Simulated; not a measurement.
# NbRh: spectral function in the small cell's zone, part 2 of 2

How much of the parent's band structure survives the superstructure in NbRh?

DFT, r2SCAN, plane-wave PAW, default files, scalar-relativistic (the session's first sound run).

So far: Set-up; Effective bands.

**2. Effective bands (continued)**

Maxima picked by a test of local sharpness, so broad peaks and shoulders can be missing; peaks within 0.45 eV of a curve's cut are left out. Valence peaks, by row:

```
photon energy (eV)  binding energy (eV)  height (% of the maximum within 13 eV)  main shell  its share (%)
              21.2                 4.65                                   90.93       Rh 4d          55.81
              21.2                 3.85                                   95.63       Rh 4d          62.91
              21.2                 1.95                                     100       Rh 4d          63.81
              21.2                  0.4                                    87.3       Nb 4d          77.14
               150                  4.6                                   88.61       Rh 4d          66.89
               150                 3.85                                   95.33       Rh 4d          73.23
               150                    2                                     100       Rh 4d          74.63
               150                 0.85                                   70.44       Nb 4d          52.15
               250                  3.8                                   94.74       Rh 4d           81.4
               250                 3.25                                   91.84       Rh 4d          82.34
               250                    2                                     100       Rh 4d          82.23
               250                  0.9                                   62.83       Rh 4d          58.81
              1487                  3.8                                   94.54       Rh 4d          86.24
              1487                 3.25                                    91.8       Rh 4d          87.09
              1487                 2.05                                     100       Rh 4d          87.18
              5950                 4.65                                   89.89       Rh 4d          73.33
              5950                 3.85                                   95.79       Rh 4d          81.59
              5950                    2                                     100       Rh 4d          83.56
```

Shapes are the site's partial DOS without matrix elements, which overweights lines from ligand s bands. The intensity by emission energy less the core level's binding energy, zero at the Fermi level; read off at these points; values in % of the unpolarised maximum:

| emission energy less the core level's binding energy (eV) | Rh L-beta2 | Nb L-beta2 |
| --- | --- | --- |
| -8.93 | 8.32 | 6.72 |
| -8.62 | 9.37 | 7.60 |
| -8.32 | 10.6 | 8.69 |
| -8.12 | 11.6 | 9.55 |
| -7.83 | 13.4 | 11.1 |
| -7.53 | 15.6 | 13.1 |
| -7.22 | 18.3 | 15.7 |
| -7.03 | 20.6 | 17.9 |
| -6.72 | 24.7 | 22.1 |
| -6.42 | 29.9 | 27.6 |
| -6.12 | 36.5 | 34.7 |
| -5.83 | 44.3 | 43.5 |
| -5.62 | 50.1 | 50.0 |
| -5.33 | 59.5 | 59.9 |
| -5.03 | 68.8 | 68.8 |
| -4.72 | 77.5 | 75.6 |
| -4.42 | 84.9 | 80.0 |
| -4.22 | 89.0 | 81.8 |
| -3.92 | 93.9 | 83.2 |
| -3.62 | 97.3 | 83.7 |
| -3.33 | 99.3 | 83.9 |
| -3.12 | 99.9 | 84.1 |
| -3.02 | 100.0 | 84.3 |
| -2.83 | 99.7 | 84.9 |
| -2.52 | 98.2 | 86.5 |
| -2.23 | 95.0 | 88.9 |
| -1.93 | 89.9 | 91.8 |
| -1.73 | 85.6 | 93.8 |
| -1.43 | 77.8 | 97.0 |
| -1.12 | 69.2 | 99.4 |
| -0.82 | 60.4 | 99.7 |
| -0.53 | 51.8 | 95.8 |
| -0.33 | 46.3 | 90.2 |
| -0.03 | 38.6 | 77.6 |
| 0.28 | 31.8 | 62.3 |
| 0.57 | 26.1 | 47.9 |
| 0.78 | 22.9 | 39.7 |
| 1.07 | 19.0 | 30.2 |
| 1.38 | 15.9 | 23.4 |

Window up to 3.9 eV. Shell moments, by row:

```
element  shell  occupied states an atom  centre of occupied part (eV)  rms width of occupied part (eV)  centre up to the window's top (eV)  rms width up to the window's top (eV)
     Rh     5s                    0.642                        -3.957                            1.835                              -2.333                                  3.231
     Rh    5p*                    0.125                         -2.23                            1.611                             -0.2155                                  2.474
     Rh     4d                    8.181                        -3.069                            1.355                              -2.304                                  2.217
     Nb     5s                   0.7333                        -4.018                            1.916                              -2.836                                  3.004
     Nb    5p*                   0.1649                        -2.638                            1.697                             -0.6853                                  2.666
     Nb     4d                    4.159                        -2.536                            1.752                            -0.08289                                  2.806
```

Broadened DOS, unweighted empty DOS against E, zero at the Fermi level; read off at these points:

| E (eV) | broadened DOS, unweighted empty DOS (states/eV/cell) |
| --- | --- |
| -0.93 | 5.0e-5 |
| -0.82 | 3.4e-4 |
| -0.62 | 0.00892 |
| -0.53 | 0.0341 |
| -0.33 | 0.286 |
| -0.23 | 0.633 |
| -0.03 | 1.88 |
| 0.07 | 2.59 |
| 0.28 | 3.37 |
| 0.38 | 3.34 |
| 0.47 | 3.13 |
| 0.68 | 2.65 |
| 0.78 | 2.50 |
| 0.97 | 2.45 |
| 1.07 | 2.50 |
| 1.27 | 2.66 |
| 1.38 | 2.73 |
| 1.57 | 2.89 |
| 1.68 | 3.00 |
| 1.88 | 3.23 |
| 1.98 | 3.27 |
| 2.08 | 3.24 |
| 2.27 | 3.10 |
| 2.38 | 3.10 |
| 2.58 | 3.21 |
| 2.67 | 3.25 |
| 2.88 | 3.30 |
| 2.98 | 3.36 |
| 3.17 | 3.51 |
| 3.27 | 3.59 |

Recipe: projected DOS times atomic cross section and asymmetry factor (unpolarised light, 60° from the beam), occupied states only, Fermi edge at 300 K, a Lorentzian width of 0.1 eV growing by 0.08 eV per eV of binding energy, and a resolution of 0.35 eV. Curves are cut 10 eV under the photon energy, above any shell that the free atom's threshold puts out of reach, or at the lower edge of the window: 8.9 eV at 21.2 eV, 8.9 eV at 150 eV, 8.9 eV at 250 eV, 8.9 eV at 1486.7 eV and 8.9 eV at 5950 eV. A star in tables and legends marks shells that hold the states left over by the projection (1.1 % of the filled ones), a stand-in for orbitals that the files don't project on. Matrix elements of the solid and inelastic losses aren't modelled, nor non-dipole terms, which matter above 3 keV.

Share of each shell in the spectrum's area (%), by photon energy:

```
shell  21.2 eV  150 eV  250 eV  1486.7 eV  5950 eV
Rh 5s      0.0     1.2     0.5        1.1      6.6
Rh 4d     53.3    64.7    74.3       80.5     74.2
Nb 5s      0.0     1.2     0.5        1.0      5.6
Nb 4d     46.6    32.9    24.6       17.3     13.1
```

Cross sections used, in Mb an electron:

```csv
shell,21.2 eV,150 eV,250 eV,1486.7 eV,5950 eV
Rh 5s,0.015,0.0092,0.0046,2.5e-4,1.8e-5
Rh 4d,3.0,0.045,0.053,0.0015,1.7e-5
Nb 5s,0.024,0.0080,0.0038,2.0e-4,1.3e-5
Nb 4d,5.1,0.044,0.034,6.5e-4,5.9e-6
```

States with weight above 0.08 nearest the zero at Γ of the zone, within the window kept, -7.5 to 3.5 eV (levels that the program groups as degenerate share a row):

| E (eV) | weight, total |
| --- | --- |
| -2.39 | 0.85 |
| -1.75 | 0.81 |
| -1.71 | 0.70 |
| -1.67 | 0.23 |
| -1.38 | 0.78 |
| -0.63 | 0.91 |
| -0.17 | 0.22 |
| -0.15 | 0.28 |
| 0.32 | 0.91 |
| 1.47 | 0.97 |

States with weight above 0.08 nearest the zero at M of the zone, within the window kept, -7.5 to 3.5 eV (levels that the program groups as degenerate share a row):

```
E (eV)  weight, total
 -2.61           0.50
 -1.95           0.50
 -1.66           0.50
 -0.94           0.50
 -0.61           0.50
 -0.13           0.50
  0.05           0.50
  1.39           0.50
  1.50           0.50
  1.88           0.50
```

States with weight above 0.08 nearest the zero at K of the zone, within the window kept, -7.5 to 3.5 eV (levels that the program groups as degenerate share a row):

```
E (eV)  weight, total
 -2.53           0.37
 -2.13           0.63
 -1.95           0.61
 -1.93           0.34
 -0.87           0.41
 -0.80           0.34
  0.08           0.17
  1.35           0.68
  1.97           0.16
  2.36           0.52
```

States with weight above 0.08 nearest the zero at A of the zone, within the window kept, -7.5 to 3.5 eV (levels that the program groups as degenerate share a row):

```csv
E (eV),"weight, total"
-5.62,1.59
-5.27,0.44
-4.08,0.36
-2.40,1.65
-2.34,1.72
-1.27,0.74
-1.19,1.64
1.12,0.45
1.81,1.48
2.95,1.09
```

At the Fermi level the DOS is 4.09 states/eV a cell, and on the broadened curves Nb 4d holds 66 % of the total there.

**3. With spin–orbit coupling**

This step: DFT, r2SCAN, plane-wave PAW, default files, with spin-orbit coupling.

Spin–orbit coupling splits and shifts levels of heavy atoms, so the bands are solved again with spinors.

Contents of input.yaml:

```yaml
crystal:
  lattice:
    - [4.51, 0.0, 0.0]
    - [0.0, 2.813, 0.0]
    - [0.0, 0.0, 4.808]
  atoms:
    - { symbol: Rh, position: [0.75, 0.5, 0.328] }
    - { symbol: Rh, position: [0.25, 0.5, 0.672] }
    - { symbol: Nb, position: [0.75, 0.0, 0.818] }
    - { symbol: Nb, position: [0.25, 0.0, 0.182] }
kpoints:
  mp_grid: { grid: [8, 12, 8] }
scf:
  occupations: { method: fermi_dirac, width: 0.05 }
  n_extra_bands: 20
hamiltonian:
  xc: r2scan
  pseudopotentials: { kind: paw_fr }
output:
  forces: true
  stress: true
  eigenstates:
    kpoints:
      - [0.0, 0.0, 0.0]
      - [0.0, -0.04222167, -0.04111167]
      - [0.0, -0.08444333, -0.08222333]
      - [0.0, -0.126665, -0.123335]
      - [0.0, -0.16888667, -0.16444667]
      - [0.0, -0.21110833, -0.20555833]
      # [... 48 more points ...]
      - [-0.5, 0.35447, -0.07669167]
      - [-0.5, 0.326696, 0.006638]
    e_range: [-9.0, 4.0]
    unfold: { supercell_matrix: [[0, 0, -1], [-1, -1, 0], [-1, 1, 0]] }
magnetization:
  noncollinear: true
  spin_orbit: true
```

Launch:

```sh
dft run input.yaml --threads 4 --pin off --max-ram 10240MiB --backend cpu --events-out ev --progress --plain --runs-dir out
```

Numbers of over 12 decimals in the logs are rounded to 6 here.

What it wrote:

```text
[...]
non-collinear run that drives no moment, with spin-orbit: no starting moment large enough to seed its density (crystal.atoms[].spin), no starting occupations that ask for one, no magnetisation constraint and no magnetic field, so the semilocal B_xc is pinned to zero
Crystal: 4 atoms, lattice volume = 60.997 Å³
Basis set: ecut = 500 eV, 1555 PW (Γ), exchange–correlation on 144×96×144 points (64 copies of the dense FFT grid, shifted against one another)
Bands: 80, of which v1, the nominal top of the filled ones, is band 60 counted from 1 (59 counted from 0)
Symmetry: 8 space group operations + 8 with time reversal
[...]
k-points: 175 of 768
Projection manifold: j_resolved (fully-relativistic pseudo-atomic orbitals)
[...]
SCF iter   1: F=—  HF=-21939.474778 eV  |F-HF|=—  |Δ(HF+E_count)|=         —  Δρ=2.06e-1  dr2=4.13e1  dr2_τ=3.55e-1  dr2_m=0.00e0 (ungated)  ethr=3.10e-3  |M|=0.00e0 ∫|m|=0.00e0 μB  |m|>n=0.0e0 m-floor=0.0e0 τ_xc=0.0e0  β_m=0.30  ⟨swp⟩=5.3  Hψ=29175  notcnv=0  defer=636
[...]
spin=Noncollinear: Kerker preconditioning applied to the charge; magnetization (m_x, m_y, m_z) channels mix plain (no charge-response kernel on spin).
SCF iter   2: F=—  HF=-21934.697788 eV  |F-HF|=—  |Δ(HF+E_count)|=    4.78e0  Δρ=5.80e-2  dr2=2.10e0  dr2_τ=2.28e-1  dr2_m=0.00e0 (ungated)  ethr=3.10e-3  |M|=0.00e0 ∫|m|=0.00e0 μB  |m|>n=0.0e0 m-floor=0.0e0 τ_xc=0.0e0  β_m=0.32  ⟨swp⟩=2.1  Hψ=13490  notcnv=0  defer=1778
[...]
SCF iter  11: F=-21934.887869 eV  HF=-21934.887869 eV  |F-HF|=1.35e-10  |Δ(HF+E_count)|=   2.98e-8  Δρ=3.50e-6  dr2=2.84e-9  dr2_τ=1.43e-10  dr2_m=0.00e0 (ungated)  ethr=1.67e-10  |M|=0.00e0 ∫|m|=0.00e0 μB  |m|>n=0.0e0 m-floor=0.0e0 τ_xc=0.0e0  ⟨swp⟩=10.7  Hψ=30292  notcnv=0
SCF 1 converged in 11 iterations: F = -21934.887869 eV  dr2 = 2.84e-9
[...]
NSCF: frozen V_eff on 56 k-points
SCF converged after 11 iterations
Magnetization: |M| = 0.0000 μB,  M = (+0.0000, +0.0000, +0.0000) μB
Absolute magnetization: 0.0000 μB (∫|m|)
  site 0: m = (+0.0000, +0.0000, +0.0000) μB, |m| = 0.0000 μB  (R = 1.13 Å)
  site 1: m = (+0.0000, +0.0000, +0.0000) μB, |m| = 0.0000 μB  (R = 1.13 Å)
  site 2: m = (+0.0000, +0.0000, +0.0000) μB, |m| = 0.0000 μB  (R = 1.13 Å)
  site 3: m = (+0.0000, +0.0000, +0.0000) μB, |m| = 0.0000 μB  (R = 1.13 Å)
Free energy (F): -21934.887869 eV
[...]
Internal energy: -21934.848136 eV  (E = F + TS)
E sigma→0 (E₀):  -21934.868003 eV
Entropy (-TS):   -0.039733 eV (-9.933 meV/atom)
Fermi energy:    20.858820 eV
[...]
--- Forces (eV/Å), atoms counted from 1 ---
  atom   1  Rh     0.00000000    -0.00000000    -0.74744356
  atom   2  Rh     0.00000000     0.00000000     0.74744356
  atom   3  Nb     0.00000000    -0.00000000    -0.51601424
  atom   4  Nb     0.00000000     0.00000000     0.51601424
  max |Σ_I F_I| component: 0.00e0 eV/Å
--- Stress (GPa, compression-positive) ---
        6.156691      -0.000000       0.000000
       -0.000000       3.155971      -0.000000
        0.000000      -0.000000      10.418393
  P = ⅓ Tr σ = 6.5770 GPa (65.770 kbar)
--- Band table (eV; the first three rows and the last of 175) ---
  k-point 0: bands = [... 56 lower, 20.2516, 20.2516, 20.6869, 20.6869, 20.7168, 20.7168, 21.1910, 21.1910, ... 16 higher]
  k-point 1: bands = [... 56 lower, 20.1904, 20.1904, 20.4487, 20.4487, 20.6446, 20.6446, 21.1045, 21.1045, ... 16 higher]
  k-point 2: bands = [... 56 lower, 19.8960, 19.8960, 20.0534, 20.0534, 20.4422, 20.4422, 20.8235, 20.8235, ... 16 higher]
  k-point 174: bands = [... 56 lower, 21.9499, 21.9499, 21.9499, 21.9499, 22.7534, 22.7534, 22.7534, 22.7534, ... 16 higher]
```

Wall time 59 s (4 threads of Intel Xeon 6975P-C (Granite Rapids), shared host); peak memory 2 GiB.

This step gave:

* free energy: -21934.8879 eV
* energy at zero smearing: -21934.8680 eV
* smearing term TS: 0.03973 eV
* Fermi energy: 20.86 eV
* pressure: 6.577 GPa

A(k,E), total over k along the path and E. Zero: Fermi level.

Ten even steps from '0' (0.0 eV⁻¹) to '9' (9.5 eV⁻¹), each cell a mean:
```
221010001321110223321244200001
001110000001211000012100110000
000231111211120000001002324321
100222311100011001043443132111
100211010121102121301101213321
233100000000003423200122133211
254322321011220332000011320210
322222221124332223310333210022
310011112111113223477201223210
664323331311132456431222100122
423332113332234344579542000022
133321223344212321111521000003
001310000442233000000035400155
000120004335751000011110256514
002335554123212100000044100042
121133331210010210122422542520
200101200000001022125100024100
001000000000001000020000000000
011000000000000200100000000000
210000000000000022100000000000
000000000000000000000000000000
000000000000000000000000000000
```
Columns: k along the path (Å⁻¹) from 0 to 6.31 (not evenly spaced); rows upwards: E (eV) from -8.7 to 3.47.

Peaks of A(k,E) at the labelled points: for each region the eleven nearest the zero at most, each over 6 % of that point's highest, and the highest may be left out; weight and spread sum the levels within three half widths or 0.3 eV, so near peaks share levels. Peaks of the spectral function, the first 40 of 58 rows:

```
point  weight on  E (eV)  A (1/eV)  weight near the peak  rms spread of levels (eV)
    Γ      total   -4.92     1.027                 0.329                        0.1
    Γ      total   -2.48      8.87                  3.41                      0.082
    Γ      total   -2.42     9.029                  3.41                      0.082
    Γ      total   -1.74     10.95                 3.483                      0.049
    Γ      total   -1.36     7.079                 2.232                      0.134
    Γ      total    -0.6     7.533                 1.817                          0
    Γ      total   -0.16     4.347                 0.999                      0.015
    Γ      total    0.34      7.41                 1.817                          0
    Γ      total    1.46     7.761                 1.932                          0
    Γ      total    3.18     6.229                 1.482                          0
    M      total   -4.64      8.86                     4                      0.105
    M      total   -3.08     4.141                     1                          0
    M      total   -2.62     4.222                     1                          0
    M      total   -1.94     4.423                 1.999                      0.135
    M      total   -1.66      4.43                 1.999                      0.135
    M      total   -0.94     4.321                 1.001                          0
    M      total   -0.62     4.432                     1                          0
    M      total   -0.12      4.79                 1.999                       0.09
    M      total    0.04     4.789                 1.999                       0.09
    M      total    1.46     6.076                 1.999                      0.047
    M      total    1.88      4.25                     1                          0
    K      total   -2.96     6.045                 1.423                          0
    K      total   -2.54     3.646                 0.753                          0
    K      total   -2.12     6.442                 3.134                      0.105
    K      total      -2     6.516                 3.134                      0.105
    K      total   -0.84     5.191                 1.499                      0.034
    K      total    0.08     1.481                 0.346                          0
    K      total    1.34     5.484                 1.361                          0
    K      total    1.98     1.622                  0.33                          0
    K      total    2.36     4.297                 1.038                          0
    K      total    3.22     5.665                 2.634                      0.089
    K      total    3.38     6.658                 2.634                      0.089
    A      total   -5.62     12.78                 3.168                          0
    A      total   -5.28     4.293                  0.91                          0
    A      total    -4.1      3.06                 0.742                          0
    A      total   -2.44     16.67                 6.699                      0.071
    A      total   -2.32      16.9                 6.699                      0.071
    A      total   -1.16      13.8                 4.759                      0.064
    A      total    1.12     3.694                 0.889                          0
    A      total    1.82     11.92                 2.978                          0
```

Levels are drawn here with a half width of 0.08 eV, so heights of A(k,E) don't compare between steps with other widths.

**4. Summary of results**

```yaml
least_gap_of_the_main_run_on_its_meshes_and_path: under 0.05 eV or none
weight_of_the_stored_levels_near_the_edges_6_ev_each_way_at_most_held_by_levels_of_under_half_a_state: 18 %, in 6.0 levels a point
strongest_listed_peak_within_13_ev_of_the_zero_at_1486p7_ev: 2.0 eV binding, mostly Rh 4d
strongest_listed_peak_within_13_ev_of_the_zero_at_21p2_ev: 1.9 eV binding, mostly Rh 4d
rh_4d_centre_of_the_filled_part: -3.07 eV (8.2 states an atom)
```

In NbRh, 51 % of the unfolded weight of the stored levels near the edges (6 eV each way at most) lies in levels of weight 0.8 or more, which follow one band of the small cell, and 18 % in levels under 0.5; close or degenerate levels can share a band's weight without a visible splitting, and the cell has no clear gap on its mesh. The cell isn't relaxed at this level (forces up to 0.75 eV/Å). The small cell is a construct: the lattice that results if the sites told apart by the superstructure are taken as alike. No such crystal need exist. Point labels of the unfolded spectra are those of the small cell's ideal zone; band tables of other cells use their own zones, and a strained cell shifts the points a little. In an ordered cell, fractional weights come from the new period, which folds the small cell's bands onto each other and mixes them.

[Logs are printed without paths, hosts, clocks, repeated set-up lines and the standing remarks that a program may print on its own settings, such as how far it seeks lower states.]

[Hosts, paths, dates, database ids (printed as entryN), source tags and the programs' standing remarks are cut or masked in the printed files.]

[Maps of the electrostatic potential energy from the program leave out the sawtooth potential of an applied field or a dipole correction, so their vacuum need not be flat; work functions include it.]
